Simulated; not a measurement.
# Preparing AlGaN2 (P3m1) as a host crystal, part 2 of 2

Aim: the runs on the perfect crystal AlGaN2 (P3m1) that a defect calculation needs first.

Plane-wave PAW DFT, PBEsol; relaxation of the host's cell and atoms; PAW set soft_1 (the session's first sound run).

So far. Step 3 (Dielectric tensors of the host): The principal values of the electronic dielectric tensor are 5.11, 5.11 and 5.28. The principal values of the static dielectric tensor are 9.11, 9.11 and 10.27.

## 5. Self-consistent run

This step: plane-wave PAW DFT, PBEsol; single point of the defect-free supercell, a test of its k-points; PAW set soft_1.

System of this step: AlGaN2 (P3m1). The structure is trigonal, space group P3m1 (No. 156). Conventional cell: a = 3.147 Å, b = 3.147 Å, c = 5.096 Å, α = 90.00°, β = 90.00°, γ = 120.00°. Nearest to Al lie 4 N at 1.90 to 1.91 Å. Nearest to Ga lie 4 N at 1.93 to 1.96 Å. N has 3 Al at 1.91 Å and 1 Ga at 1.96 Å nearest. Nearest to N lie 1 Al at 1.90 Å and 3 Ga at 1.93 Å. Farther neighbours and most contacts between anions are not listed.

Contents of pristine.sampling/input.yaml:

```yaml
crystal:
  lattice:
    - [6.2932120508, 0.0, 0.0]
    - [-3.1466060254, 5.4500815074, 0.0]
    - [0.0, 0.0, 10.1928153894]
  atoms:
    - { symbol: Al, position: [0.0, 0.0, 0.4997631848] }
    - { symbol: Ga, position: [0.3333333334, 0.1666666666, 0.2486027789] }
    - { symbol: "N", position: [0.3333333334, 0.1666666666, 0.056268197] }
    - { symbol: "N", position: [0.0, 0.0, 0.3135658443] }
    - { symbol: Al, position: [0.0, 0.0, 0.9997631848] }
    - { symbol: Ga, position: [0.3333333334, 0.1666666666, 0.7486027789] }
    - { symbol: "N", position: [0.3333333334, 0.1666666666, 0.556268197] }
    - { symbol: "N", position: [0.0, 0.0, 0.8135658443] }
    - { symbol: Al, position: [0.0, 0.5, 0.4997631848] }
    - { symbol: Ga, position: [0.3333333334, 0.6666666666, 0.2486027789] }
    - { symbol: "N", position: [0.3333333334, 0.6666666666, 0.056268197] }
    - { symbol: "N", position: [0.0, 0.5, 0.3135658443] }
    - { symbol: Al, position: [0.0, 0.5, 0.9997631848] }
    - { symbol: Ga, position: [0.3333333334, 0.6666666666, 0.7486027789] }
    - { symbol: "N", position: [0.3333333334, 0.6666666666, 0.556268197] }
    - { symbol: "N", position: [0.0, 0.5, 0.8135658443] }
    - { symbol: Al, position: [0.5, 0.0, 0.4997631848] }
    - { symbol: Ga, position: [0.8333333333, 0.1666666666, 0.2486027789] }
    - { symbol: "N", position: [0.8333333333, 0.1666666666, 0.056268197] }
    - { symbol: "N", position: [0.5, 0.0, 0.3135658443] }
    - { symbol: Al, position: [0.5, 0.0, 0.9997631848] }
    - { symbol: Ga, position: [0.8333333333, 0.1666666666, 0.7486027789] }
    - { symbol: "N", position: [0.8333333333, 0.1666666666, 0.556268197] }
    - { symbol: "N", position: [0.5, 0.0, 0.8135658443] }
    - { symbol: Al, position: [0.5, 0.5, 0.4997631848] }
    - { symbol: Ga, position: [0.8333333333, 0.6666666666, 0.2486027789] }
    - { symbol: "N", position: [0.8333333333, 0.6666666666, 0.056268197] }
    - { symbol: "N", position: [0.5, 0.5, 0.3135658443] }
    - { symbol: Al, position: [0.5, 0.5, 0.9997631848] }
    - { symbol: Ga, position: [0.8333333333, 0.6666666666, 0.7486027789] }
    - { symbol: "N", position: [0.8333333333, 0.6666666666, 0.556268197] }
    - { symbol: "N", position: [0.5, 0.5, 0.8135658443] }
basis:
  ecutwfc: 420
  xc_grid: 2
hamiltonian:
  xc: pbesol
  pseudopotentials: { kind: paw, paw: { folder: soft_1 }, xc_functional: pbe }
kpoints:
  mp_grid: { grid: [1, 1, 1], shift: [0.25, 0.25, 0.25] }
scf:
  occupations: { method: fermi_dirac, width: 0.01 }
  max_iter: 80
```

Launch:

```console
$ dft run input.yaml --threads 4 --pin off --max-ram 15073MiB --backend cpu --events-out ev --progress --plain --runs-dir out
```

Numbers of over 12 decimals in the logs are rounded to 6 here.

What it wrote:

```text
[...]
Crystal: 32 atoms, lattice volume = 349.598 Å³
Basis set: ecut = 420 eV, 6779 PW (Γ), exchange–correlation on 90×90×144 points (8 copies of the dense FFT grid, shifted against one another)
Bands: 136, of which v1, the nominal top of the filled ones, is band 104 counted from 1 (103 counted from 0)
Symmetry: 8 space group operations
k-points: 1
[...]
SCF iter   1: F=—  HF=-40247.713920 eV  |F-HF|=—  |Δ(HF+E_count)|=         —  Δρ=1.16e-1  dr2=4.52e1  ethr=3.10e-3  ⟨swp⟩=6.0  Hψ=526  notcnv=0
[...]
SCF iter   5: F=—  HF=-40233.835339 eV  |F-HF|=—  |Δ(HF+E_count)|=   3.56e-2  Δρ=1.60e-3  dr2=6.32e-3  ethr=2.96e-5  ⟨swp⟩=2.0  Hψ=223  notcnv=0  defer=8
automatic band count: iteration 5 solves 120 bands in place of 136: the levels show a gap, and the empty bands left out lie too high to hold charge; the band table lists the bands solved (type scf.n_extra_bands for more)
SCF iter   6: F=—  HF=-40233.837998 eV  |F-HF|=—  |Δ(HF+E_count)|=   2.66e-3  Δρ=1.94e-4  dr2=1.09e-4  ethr=3.04e-6  ⟨swp⟩=3.0  Hψ=224  notcnv=0  defer=8
[...]
SCF iter   9: F=-40233.837589 eV  HF=-40233.837589 eV  |F-HF|=3.36e-9  |Δ(HF+E_count)|=   1.23e-7  Δρ=2.63e-6  dr2=2.46e-8  ethr=1.68e-10  ⟨swp⟩=2.0  Hψ=228  notcnv=0
SCF 1 converged in 9 iterations: F = -40233.837589 eV  dr2 = 2.46e-8
[...]
SCF converged after 9 iterations
Free energy (F): -40233.837589 eV
[...]
Internal energy: -40233.837589 eV  (E = F + TS)
E sigma→0 (E₀):  -40233.837589 eV
Fermi energy:    10.562890 eV
[...]
```

Wall time 1.6 s (4 threads of Intel Xeon Platinum 8375C at 2.90GHz (Ice Lake), shared host); peak memory 0.64 GiB.

This step gave:

* energy over dense mesh: -0.1119 eV/atom

## 6. Defect free supercell relaxed from its symmetric sites

This cell, the one that will hold the defects, is built from the relaxed host. Its coarser k-points can move the atoms a little, so it is relaxed from the symmetric sites, as the reference for the test of stability.

This step: plane-wave PAW DFT, PBEsol; relaxation of the defect-free supercell from its symmetric sites; PAW set soft_1.

pristine.symmetric/input.yaml, as its differences from pristine.sampling/input.yaml of step 5:

```diff
@@ -45,3 +45,3 @@
 kpoints:
-  mp_grid: { grid: [1, 1, 1], shift: [0.25, 0.25, 0.25] }
+  mp_grid: { grid: [2, 2, 2], shift: [0.5, 0.5, 0.5] }
 scf:
@@ -49 +49,12 @@
   max_iter: 80
+output:
+  forces: true
+relax:
+  f_tol: 0.01
+  max_steps: 60
+  escape_saddle: false
+checkpoint:
+  write: "../pristine.symmetric.run"
+  compress: false
+  write_wavefunctions: false
+  write_every: 100000
```

What it wrote:

```text
[...]
Warning: crystal.symmetry: narrowed to the stabiliser of the k-point mesh — unitary ops 48 → 16; [...]
[...]
Crystal: 32 atoms, lattice volume = 349.598 Å³
Basis set: ecut = 420 eV, 6779 PW (Γ), exchange–correlation on 90×90×144 points (8 copies of the dense FFT grid, shifted against one another)
Bands: 136, of which v1, the nominal top of the filled ones, is band 104 counted from 1 (103 counted from 0)
Symmetry: 16 space group operations
k-points: 3 of 8 (time reversal used)
[...]
SCF iter   1: F=—  HF=-40245.182945 eV  |F-HF|=—  |Δ(HF+E_count)|=         —  Δρ=1.19e-1  dr2=4.81e1  ethr=3.10e-3  ⟨swp⟩=6.0  Hψ=1564  notcnv=0  defer=2
[...]
SCF iter   8: F=-40230.383763 eV  HF=-40230.383763 eV  |F-HF|=9.21e-8  |Δ(HF+E_count)|=   4.96e-6  Δρ=1.32e-5  dr2=7.15e-7  ethr=1.20e-9  ⟨swp⟩=4.0  Hψ=1182  notcnv=0
SCF 1 converged in 8 iterations: F = -40230.383763 eV  dr2 = 7.15e-7
[...]
relax step   1: F+E_penalty+E_count = -40230.38376306 eV  Δ(F+E_penalty+E_count) = +0.000e0 eV  max|allowed force component| = 2.114e-2 eV/Å  Δτ_max = 0.0000 Å  (8 SCF iters, dr2 threshold 2.50e-6 eV, accepted)
[...]
relax step   2: F+E_penalty+E_count = -40230.38390030 eV  Δ(F+E_penalty+E_count) = -1.372e-4 eV  max|allowed force component| = 1.352e-2 eV/Å  Δτ_max = 0.0010 Å  (6 SCF iters, accepted)
SCF iter   1: F=—  HF=-40230.384436 eV  |F-HF|=—  |Δ(HF+E_count)|=         —  Δρ=1.30e-4  dr2=4.02e-5  ethr=1.39e-7  ⟨swp⟩=2.0  Hψ=832  notcnv=0  defer=71
[...]
SCF iter   6: F=-40230.383970 eV  HF=-40230.383970 eV  |F-HF|=1.02e-10  |Δ(HF+E_count)|=  4.37e-11  Δρ=2.25e-7  dr2=1.09e-10  ethr=1.00e-12  ⟨swp⟩=1.0  Hψ=1057  notcnv=0
SCF 3 converged in 6 iterations: F = -40230.383970 eV  dr2 = 1.09e-10
relax step   3: F+E_penalty+E_count = -40230.38396952 eV  Δ(F+E_penalty+E_count) = -6.922e-5 eV  max|allowed force component| = 1.100e-3 eV/Å  Δτ_max = 0.0009 Å  (6 SCF iters, accepted)
SCF converged after 6 iterations
Free energy (F): -40230.383970 eV
[...]
Internal energy: -40230.383970 eV  (E = F + TS)
E sigma→0 (E₀):  -40230.383970 eV
Fermi energy:    10.297442 eV
[...]
--- Forces (eV/Å), atoms counted from 1 ---
  atom   1  Al     0.00110116    -0.00063575    -0.00013096
  atom   2  Ga     0.00017128    -0.00009889    -0.00017981
  atom   3  N     -0.00083430     0.00048168     0.00021866
  atom   4  N     -0.00043409     0.00025062     0.00009553
  atom   5  Al     0.00110116    -0.00063575    -0.00013096
  atom   6  Ga     0.00017128    -0.00009889    -0.00017981
  atom   7  N     -0.00083430     0.00048168     0.00021866
  atom   8  N     -0.00043409     0.00025062     0.00009553
  atom   9  Al     0.00110116    -0.00063575    -0.00013096
  atom  10  Ga     0.00017128    -0.00009889    -0.00017981
  atom  11  N     -0.00083430     0.00048168     0.00021866
  atom  12  N     -0.00043409     0.00025062     0.00009553
  atom  13  Al     0.00110116    -0.00063575    -0.00013096
  atom  14  Ga     0.00017128    -0.00009889    -0.00017981
  atom  15  N     -0.00083430     0.00048168     0.00021866
  atom  16  N     -0.00043409     0.00025062     0.00009553
  atom  17  Al     0.00110116    -0.00063575    -0.00013096
  atom  18  Ga     0.00017128    -0.00009889    -0.00017981
  atom  19  N     -0.00083430     0.00048168     0.00021866
  atom  20  N     -0.00043409     0.00025062     0.00009553
  atom  21  Al     0.00110116    -0.00063575    -0.00013096
  atom  22  Ga     0.00017128    -0.00009889    -0.00017981
  atom  23  N     -0.00083430     0.00048168     0.00021866
  atom  24  N     -0.00043409     0.00025062     0.00009553
  atom  25  Al     0.00110116    -0.00063575    -0.00013096
  atom  26  Ga     0.00017128    -0.00009889    -0.00017981
  atom  27  N     -0.00083430     0.00048168     0.00021866
  atom  28  N     -0.00043409     0.00025062     0.00009553
  atom  29  Al     0.00110116    -0.00063575    -0.00013096
  atom  30  Ga     0.00017128    -0.00009889    -0.00017981
  atom  31  N     -0.00083430     0.00048168     0.00021866
  atom  32  N     -0.00043409     0.00025062     0.00009553
  max |Σ_I F_I| component: 3.24e-5 eV/Å
--- Relaxed structure (3 steps of the walk, 3 accepted, 0 SCFs on fresh bases) ---
  F+E_penalty+E_count = -40230.38396952 eV   max|allowed force component| = 1.100e-3 eV/Å
  atoms:
    - { symbol: Al, position: [-4.881625532718232e-5, 4.881625532718724e-5, 0.499763] }
    - { symbol: Ga, position: [0.333445, 0.166555, 0.248599] }
    - { symbol: N, position: [0.333155, 0.166845, 0.056288] }
    - { symbol: N, position: [0.000116, -0.000116, 0.313550] }
    - { symbol: Al, position: [-4.881625532718232e-5, 4.881625532718724e-5, 0.999763] }
    - { symbol: Ga, position: [0.333445, 0.166555, 0.748599] }
    - { symbol: N, position: [0.333155, 0.166845, 0.556288] }
    - { symbol: N, position: [0.000116, -0.000116, 0.813550] }
    - { symbol: Al, position: [-4.88162553272109e-5, 0.500049, 0.499763] }
    - { symbol: Ga, position: [0.333445, 0.666555, 0.248599] }
    - { symbol: N, position: [0.333155, 0.666845, 0.056288] }
    - { symbol: N, position: [0.000116, 0.499884, 0.313550] }
    - { symbol: Al, position: [-4.88162553272109e-5, 0.500049, 0.999763] }
    - { symbol: Ga, position: [0.333445, 0.666555, 0.748599] }
    - { symbol: N, position: [0.333155, 0.666845, 0.556288] }
    - { symbol: N, position: [0.000116, 0.499884, 0.813550] }
    - { symbol: Al, position: [0.499951, 4.881625532718724e-5, 0.499763] }
    - { symbol: Ga, position: [0.833445, 0.166555, 0.248599] }
    - { symbol: N, position: [0.833155, 0.166845, 0.056288] }
    - { symbol: N, position: [0.500116, -0.000116, 0.313550] }
    - { symbol: Al, position: [0.499951, 4.881625532718724e-5, 0.999763] }
    - { symbol: Ga, position: [0.833445, 0.166555, 0.748599] }
    - { symbol: N, position: [0.833155, 0.166845, 0.556288] }
    - { symbol: N, position: [0.500116, -0.000116, 0.813550] }
    - { symbol: Al, position: [0.499951, 0.500049, 0.499763] }
    - { symbol: Ga, position: [0.833445, 0.666555, 0.248599] }
    - { symbol: N, position: [0.833155, 0.666845, 0.056288] }
    - { symbol: N, position: [0.500116, 0.499884, 0.313550] }
    - { symbol: Al, position: [0.499951, 0.500049, 0.999763] }
    - { symbol: Ga, position: [0.833445, 0.666555, 0.748599] }
    - { symbol: N, position: [0.833155, 0.666845, 0.556288] }
    - { symbol: N, position: [0.500116, 0.499884, 0.813550] }
```

It took 7.2 s on 4 threads; peak memory 1 GiB.

No atom moved by 0.005 Å in the relaxation.

## 7. Defect free supercell relaxed from displaced atoms

This step: plane-wave PAW DFT, PBEsol; relaxation of the defect-free supercell from random displacements, a test of the host's stability; PAW set soft_1.

pristine.rattled/input.yaml, as its differences from pristine.symmetric/input.yaml of step 6:

```diff
@@ -53,6 +53,6 @@
   f_tol: 0.01
-  max_steps: 60
-  escape_saddle: false
+  max_steps: 120
+  random_displacement: { amplitude: 0.08, seed: 7611 }
 checkpoint:
-  write: "../pristine.symmetric.run"
+  write: "../pristine.rattled.run"
   compress: false
```

What it wrote:

```text
[...]
Crystal: 32 atoms, lattice volume = 349.598 Å³
Basis set: ecut = 420 eV, 6779 PW (Γ), exchange–correlation on 90×90×144 points (8 copies of the dense FFT grid, shifted against one another)
Bands: 136, of which v1, the nominal top of the filled ones, is band 104 counted from 1 (103 counted from 0)
Symmetry: 1 space group operations
k-points: 4 of 8 (time reversal used)
[...]
SCF iter   1: F=—  HF=-40243.850988 eV  |F-HF|=—  |Δ(HF+E_count)|=         —  Δρ=1.19e-1  dr2=4.90e1  ethr=3.10e-3  ⟨swp⟩=5.8  Hψ=2044  notcnv=0  defer=16
[...]
SCF iter   9: F=-40228.809439 eV  HF=-40228.809439 eV  |F-HF|=1.15e-7  |Δ(HF+E_count)|=   7.26e-6  Δρ=8.95e-6  dr2=3.13e-7  ethr=1.20e-9  ⟨swp⟩=2.0  Hψ=1825  notcnv=0
SCF 1 converged in 9 iterations: F = -40228.809439 eV  dr2 = 3.13e-7
[...]
relax step   1: F+E_penalty+E_count = -40228.80943899 eV  Δ(F+E_penalty+E_count) = +0.000e0 eV  max|allowed force component| = 2.380e0 eV/Å  Δτ_max = 0.0000 Å  (9 SCF iters, dr2 threshold 2.50e-6 eV, accepted)
[...]
relax step   2: F+E_penalty+E_count = -40229.96604059 eV  Δ(F+E_penalty+E_count) = -1.157e0 eV  max|allowed force component| = 1.305e0 eV/Å  Δτ_max = 0.0761 Å  (6 SCF iters, dr2 threshold 1.00e-4 eV, accepted)
relax step   3: F+E_penalty+E_count = -40230.38302071 eV  Δ(F+E_penalty+E_count) = -4.170e-1 eV  max|allowed force component| = 5.033e-2 eV/Å  Δτ_max = 0.0548 Å  (6 SCF iters, dr2 threshold 1.00e-4 eV, accepted)
relax step   4: F+E_penalty+E_count = -40230.38302191 eV  Δ(F+E_penalty+E_count) = -1.202e-6 eV  max|allowed force component| = 5.075e-2 eV/Å  Δτ_max = 0.0000 Å  (6 SCF iters, accepted)
relax step   5: F+E_penalty+E_count = -40230.38377710 eV  Δ(F+E_penalty+E_count) = -7.552e-4 eV  max|allowed force component| = 2.281e-2 eV/Å  Δτ_max = 0.0064 Å  (6 SCF iters, dr2 threshold 1.61e-7 eV, accepted)
relax step   6: F+E_penalty+E_count = -40230.38393632 eV  Δ(F+E_penalty+E_count) = -1.592e-4 eV  max|allowed force component| = 1.120e-2 eV/Å  Δτ_max = 0.0033 Å  (6 SCF iters, dr2 threshold 1.05e-7 eV, accepted)
SCF iter   1: F=—  HF=-40230.384461 eV  |F-HF|=—  |Δ(HF+E_count)|=         —  Δρ=1.29e-4  dr2=3.15e-5  ethr=1.41e-7  ⟨swp⟩=2.0  Hψ=1109  notcnv=0  defer=95
[...]
SCF iter   6: F=-40230.383970 eV  HF=-40230.383970 eV  |F-HF|=8.73e-11  |Δ(HF+E_count)|=  2.47e-10  Δρ=2.35e-7  dr2=1.32e-10  ethr=1.00e-12  ⟨swp⟩=1.0  Hψ=1666  notcnv=0
SCF 7 converged in 6 iterations: F = -40230.383970 eV  dr2 = 1.32e-10
relax step   7: F+E_penalty+E_count = -40230.38397017 eV  Δ(F+E_penalty+E_count) = -3.385e-5 eV  max|allowed force component| = 4.754e-4 eV/Å  Δτ_max = 0.0009 Å  (6 SCF iters, accepted)
SCF converged after 6 iterations
Free energy (F): -40230.383970 eV
[...]
Internal energy: -40230.383970 eV  (E = F + TS)
E sigma→0 (E₀):  -40230.383970 eV
Fermi energy:    10.297436 eV
[...]
--- Forces (eV/Å), atoms counted from 1 ---
  atom   1  Al     0.00001619    -0.00021974     0.00044317
  atom   2  Ga     0.00014486    -0.00011851    -0.00008831
  atom   3  N     -0.00004918     0.00024204     0.00008532
  atom   4  N     -0.00008719     0.00011001     0.00002844
  atom   5  Al    -0.00019125    -0.00042649    -0.00027686
  atom   6  Ga    -0.00007056    -0.00009649    -0.00011006
  atom   7  N     -0.00012286     0.00009367    -0.00012685
  atom   8  N     -0.00001713     0.00034314     0.00029616
  atom   9  Al     0.00005469    -0.00043126     0.00004712
  atom  10  Ga     0.00007740    -0.00007751    -0.00007237
  atom  11  N     -0.00003287     0.00030971    -0.00003662
  atom  12  N      0.00004810     0.00023990    -0.00003868
  atom  13  Al    -0.00001614    -0.00047681     0.00011798
  atom  14  Ga    -0.00007616    -0.00015021    -0.00006974
  atom  15  N      0.00002553     0.00020306    -0.00015713
  atom  16  N      0.00012129     0.00041872    -0.00002672
  atom  17  Al     0.00020025    -0.00027393     0.00024513
  atom  18  Ga     0.00009899    -0.00009340    -0.00010137
  atom  19  N      0.00003667     0.00018072    -0.00001476
  atom  20  N     -0.00019024     0.00008859    -0.00002713
  atom  21  Al     0.00007302    -0.00043820    -0.00009213
  atom  22  Ga     0.00012989    -0.00021155    -0.00019923
  atom  23  N     -0.00008473     0.00017667    -0.00012960
  atom  24  N      0.00008692     0.00022661     0.00015213
  atom  25  Al    -0.00009594    -0.00024579     0.00018036
  atom  26  Ga    -0.00000008     0.00003649    -0.00010346
  atom  27  N      0.00008300     0.00040614     0.00011590
  atom  28  N     -0.00014765     0.00017938     0.00004935
  atom  29  Al     0.00002288    -0.00038075    -0.00023256
  atom  30  Ga    -0.00012453    -0.00030885    -0.00001906
  atom  31  N     -0.00003359     0.00028528    -0.00002302
  atom  32  N      0.00012231     0.00036527     0.00021335
  max |Σ_I F_I| component: 4.41e-5 eV/Å
--- Relaxed structure (7 steps of the walk, 7 accepted, 0 SCFs on fresh bases) ---
  F+E_penalty+E_count = -40230.38397017 eV   max|allowed force component| = 4.754e-4 eV/Å
  atoms:
    - { symbol: Al, position: [0.002451, 0.000242, 0.500422] }
    - { symbol: Ga, position: [0.335931, 0.166754, 0.249261] }
    - { symbol: N, position: [0.335647, 0.167043, 0.056952] }
    - { symbol: N, position: [0.002600, 8.294611265898917e-5, 0.314212] }
    - { symbol: Al, position: [0.002453, 0.000244, 1.000427] }
    - { symbol: Ga, position: [0.335929, 0.166752, 0.749261] }
    - { symbol: N, position: [0.335647, 0.167043, 0.556952] }
    - { symbol: N, position: [0.002597, 8.072421445506374e-5, 0.814213] }
    - { symbol: Al, position: [0.002451, 0.500242, 0.500426] }
    - { symbol: Ga, position: [0.335930, 0.666753, 0.249262] }
    - { symbol: N, position: [0.335646, 0.667043, 0.056953] }
    - { symbol: N, position: [0.002599, 0.500082, 0.314215] }
    - { symbol: Al, position: [0.002452, 0.500245, 1.000424] }
    - { symbol: Ga, position: [0.335929, 0.666751, 0.749262] }
    - { symbol: N, position: [0.335646, 0.667042, 0.556953] }
    - { symbol: N, position: [0.002595, 0.500080, 0.814213] }
    - { symbol: Al, position: [0.502450, 0.000242, 0.500424] }
    - { symbol: Ga, position: [0.835931, 0.166754, 0.249261] }
    - { symbol: N, position: [0.835647, 0.167044, 0.056952] }
    - { symbol: N, position: [0.502601, 8.395510833820246e-5, 0.314213] }
    - { symbol: Al, position: [0.502452, 0.000244, 1.000426] }
    - { symbol: Ga, position: [0.835927, 0.166752, 0.749262] }
    - { symbol: N, position: [0.835646, 0.167041, 0.556953] }
    - { symbol: N, position: [0.502595, 8.01515928476996e-5, 0.814214] }
    - { symbol: Al, position: [0.502452, 0.500242, 0.500424] }
    - { symbol: Ga, position: [0.835931, 0.666751, 0.249261] }
    - { symbol: N, position: [0.835644, 0.667041, 0.056952] }
    - { symbol: N, position: [0.502601, 0.500083, 0.314213] }
    - { symbol: Al, position: [0.502451, 0.500243, 1.000426] }
    - { symbol: Ga, position: [0.835931, 0.666755, 0.749261] }
    - { symbol: N, position: [0.835646, 0.667042, 0.556952] }
    - { symbol: N, position: [0.502596, 0.500080, 0.814213] }
```

It took 23 s on 4 threads; peak memory 1.2 GiB.

Relaxation path:

| step | energy less that of the first step (eV) | largest force component (eV/Å) |
| --- | --- | --- |
| 1 | 0.0000 | 2.3801 |
| 2 | -1.1566 | 1.3050 |
| 3 | -1.5736 | 0.0503 |
| 4 | -1.5736 | 0.0507 |
| 5 | -1.5743 | 0.0228 |
| 6 | -1.5745 | 0.0112 |
| 7 | -1.5745 | 0.0005 |

The relaxation ends 49 meV an atom lower than the displaced start, with a largest force component of 4.7e-4 eV/Å.

## 8. Outcome

| Quantity | Value |
| --- | --- |
| primitive cell vectors, lengths | 3.147, 3.147, 5.096 Å |
| electronic dielectric constant | principal values (5.11, 5.11, 5.28) |
| static dielectric constant | principal values (9.11, 9.11, 10.27) |
| gap on the k-mesh of the response run (PBEsol) | 2.82 eV |
| supercell relaxed in its symmetry less the displaced and relaxed one | 0.000 eV |
| energy an atom at one point at (¼, ¼, ¼) less that on the dense mesh | -0.112 eV |

In words: Step 7: The energy fell by 1.575 eV from the randomly displaced start; the atoms end within 0.005 Å of the sites as typed, once the mean shift is taken out. The displaced cell ends within 0.01 eV of the symmetric one relaxed in its symmetry, so no lower structure shows in this supercell. The k-mesh can miss the band edges, so this gap is an upper bound at this level. All at zero temperature.

[Logs are printed without paths, hosts, clocks, repeated set-up lines and the standing remarks that a program may print on its own settings, such as how far it seeks lower states.]

[Hosts, paths, dates, database ids (printed as entryN), source tags and the programs' standing remarks are cut or masked in the printed files.]

[Runs of the host that timed out are not shown.]

[For some hosts the program warned that the k-mesh of the response run may be too coarse for force constants and the static dielectric constant; such warnings are not always shown.]

[The program warned that the k-mesh of a response run behind this text may be too coarse: force constants, and the static dielectric constant and all else formed from them, are not shown converged.]
